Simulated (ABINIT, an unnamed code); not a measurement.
Ca2Si (Fm-3m), treated twice.

Symmetry: Fm-3m, No. 225, cubic system. Conventional cell: a = 7.170 Å, b = 7.170 Å, c = 7.170 Å, α = 90.00°, β = 90.00°, γ = 90.00°. Nearest to Ca lie 4 Si at 3.10 Å. Si has 8 Ca at 3.10 Å nearest. Farther neighbours are not listed.

```cif
data_structure
_symmetry_space_group_name_H-M 'P 1'
_symmetry_Int_Tables_number 1
_cell_length_a 5.0703
_cell_length_b 5.0703
_cell_length_c 5.0703
_cell_angle_alpha 60.000
_cell_angle_beta 60.000
_cell_angle_gamma 60.000
_cell_volume 92.17
loop_
_atom_site_label
_atom_site_type_symbol
_atom_site_fract_x
_atom_site_fract_y
_atom_site_fract_z
_atom_site_occupancy
Ca1 Ca 0.75000 0.75000 0.75000 1
Ca2 Ca 0.25000 0.25000 0.25000 1
Si3 Si 0.00000 0.00000 0.00000 1
```

The cell and positions are those that the Materials Project relaxed with its own functionals (PBE, PBE+U or r2SCAN), kept fixed.

The first (ABINIT, G0W0 on LDA, norm-conserving files, 2×2×2 mesh, 73 bands, screening to 114.3 eV, Godby-Needs plasmon pole) moved the gap on the mesh from 0.51 eV to 1.10 eV.

**Question.** What gap does the second give (ABINIT, G0W0 on LDA, norm-conserving files, 2×2×2 mesh, 161 bands, screening to 176.9 eV, Godby-Needs plasmon pole)?

1.18 eV, that is +0.08 eV from the first. More bands and a higher cutoff deepen the correlation part, unequally for the two edges.

In the G0W0 run levels were corrected at 2 k points alone, so a gap called «on the mesh» is the least over those, and an edge elsewhere would be missed.

The 2×2×2 mesh is coarse for this cell, which bears on the long-range parts of exchange and screening.

Wall times in the study that this comes from, which may hold more runs than are used here (ABINIT, LDA, Ca2Si, 3 atoms, cutoff 30 Ha), all on 1 thread of Arm Neoverse V1, shared host:

| run | k-mesh | bands | screening cutoff | frequencies | wall time |
| --- | --- | --- | --- | --- | --- |
| SCF | 6×6×6 | – | – | – | 52 s |
| states at fixed density | 2×2×2 | 177 | – | – | 91 s |
| screening | 2×2×2 | 73 | 4.2 Ha | plasmon pole | 11 s |
| G0W0 self-energy | 2×2×2 | 73 | 4.2 Ha | plasmon pole | 11 s |
| screening | 2×2×2 | 161 | 6.5 Ha | plasmon pole | 37 s |
| G0W0 self-energy | 2×2×2 | 161 | 6.5 Ha | plasmon pole | 74 s |

Each time is that of one step. Some steps read the files of earlier runs, which need not all be listed here.

[Paths, hosts, dates, memory and timing lines, banners, echoed tables and standing remarks are left out of the program output.]

[Logs are printed without paths, hosts, clocks, repeated set-up lines and the standing remarks that a program may print on its own settings, such as how far it seeks lower states.]

[Runs of the session that timed out or met a known fault of the program may be left out.]

[Hosts, paths, dates, database ids (printed as entryN), source tags and the programs' standing remarks are cut or masked in the printed files.]

[G0W0 gaps are taken among the corrected bands and points alone; a level outside them can change the order at an edge.]

[Where the unnamed code stands beside ABINIT at settings called matched, ABINIT's density can come from a denser mesh and the files from another edition; pairs whose starting gaps differed by over 0.03 eV were left out, so agreement reads better than it is.]
